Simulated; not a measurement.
All by the program, r2SCAN, independent particles, without spin-orbit coupling, without spin polarisation; meshes and broadenings differ.

Question: Order these by least direct gap, lowest first.
A. GaN (P6_3mc), 11.3 Å³ an atom
B. Ba2HN (R-3m), 24.0 Å³ an atom
C. BN (F-43m), 5.9 Å³ an atom
D. BP (F-43m), 11.7 Å³ an atom

Answer: B (1.61 eV), A (2.38 eV), D (3.60 eV), C (9.56 eV).

For reference: BN, least direct gap 9.56 eV, ε∞ = 4.42 along the first axis, strongest peak along the first axis at 12.81 eV; Ba2HN, least direct gap 1.61 eV, ε∞ = 6.38 along the first axis, strongest peak along the first axis at 3.34 eV; BP, least direct gap 3.60 eV, ε∞ = 8.81 along the first axis, strongest peak along the first axis at 6.27 eV; GaN, least direct gap 2.38 eV, ε∞ = 5.31 along the first axis, strongest peak along the first axis at 8.44 eV.

Measured cost of this study's runs, whether or not they are used above, on shared hosts:

| run | level | formula | atoms | k-mesh | cutoff | dense mesh | hardware | wall time |
| --- | --- | --- | --- | --- | --- | --- | --- | --- |
| SCF and bands | PBE | BN | 2 | 11×11×11 | 420 eV | – | 4 threads of AMD EPYC 9R14 (Zen 4) | 6.5 s |
| SCF and optical response | r2SCAN | BN | 2 | 11×11×11 | 500 eV | 12×12×12 | 4 threads of AMD EPYC 9R14 (Zen 4) | 2.3 s |
| SCF and bands | PBE | Ba2HN | 4 | 7×7×7 | 420 eV | – | 4 threads of Intel Xeon Platinum 8488C (Sapphire Rapids) | 1.8 s |
| SCF and optical response | r2SCAN | Ba2HN | 4 | 7×7×7 | 500 eV | 8×8×8 | 4 threads of Intel Xeon Platinum 8488C (Sapphire Rapids) | 52 s |
| SCF and bands | PBE | BP | 2 | 8×8×8 | 420 eV | – | 2 threads of Arm Neoverse V1 | 1.6 s |
| SCF and optical response | r2SCAN | BP | 2 | 8×8×8 | 500 eV | 11×11×11 | 2 threads of Arm Neoverse V1 | 11 s |
| SCF and bands | PBE | GaN | 4 | 8×8×5 | 420 eV | – | 4 threads of Arm Neoverse V2 | 1.6 s |
| SCF and optical response | r2SCAN | GaN | 4 | 8×8×5 | 500 eV | 12×12×6 | 4 threads of Arm Neoverse V2 | 45 s |
